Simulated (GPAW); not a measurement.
Planning a run of GPAW 26.7.0 on CsPbBr3 (Pm-3m). The input:

```python
import json
import numpy as np
from gpaw.mpi import world
from gpaw.response.g0w0 import G0W0

gw = G0W0('full.gpw',
    filename='gw',
    kpts=[0, 9],
    bands=(20, 24),
    ecut=80,
    nbands=342,
    integrate_gamma='WS',
    ppa=True)
gw.calculate()
res = {mode: {k: v for k, v in r.items() if k != 'sigma_eskwn'}
       for mode, r in gw.all_results.items()}

if world.rank == 0:
    with open('result.json', 'w') as f:
        json.dump(res, f, default=lambda x: x.tolist())
```

```sh
mpirun -n 4 gpaw python run.py
```

The stored states that it reads are on a 4×4×4 mesh. It takes space group Pm-3m (No. 221, cubic). Conventional cell: a = 5.949 Å, b = 5.949 Å, c = 5.949 Å, α = 90.00°, β = 90.00°, γ = 90.00°. Nearest to Cs lie 12 Br at 4.21 Å. Nearest to Pb lie 6 Br at 2.97 Å. Br has 2 Pb at 2.97 Å and 4 Cs at 4.21 Å nearest. Farther neighbours and most contacts between anions are not listed.

Q: How long will it take on 4 MPI ranks of Intel Xeon Platinum 8559C (Emerald Rapids), shared host, and how much memory?

It took 5.4 min; on shared hardware allow 2.7 min to 11 min. Peak host memory was 2.3 GiB.

The screening grows as filled bands × empty bands × pairs of k points, times the square of the screening basis for the matrix.

[Paths, hosts, dates, memory and timing lines, banners, echoed tables and standing remarks are left out of the program output.]

[Logs are printed without paths, hosts, clocks, repeated set-up lines and the standing remarks that a program may print on its own settings, such as how far it seeks lower states.]

[Runs of the session that timed out or met a known fault of the program may be left out.]

[Hosts, paths, dates, database ids (printed as entryN), source tags and the programs' standing remarks are cut or masked in the printed files.]
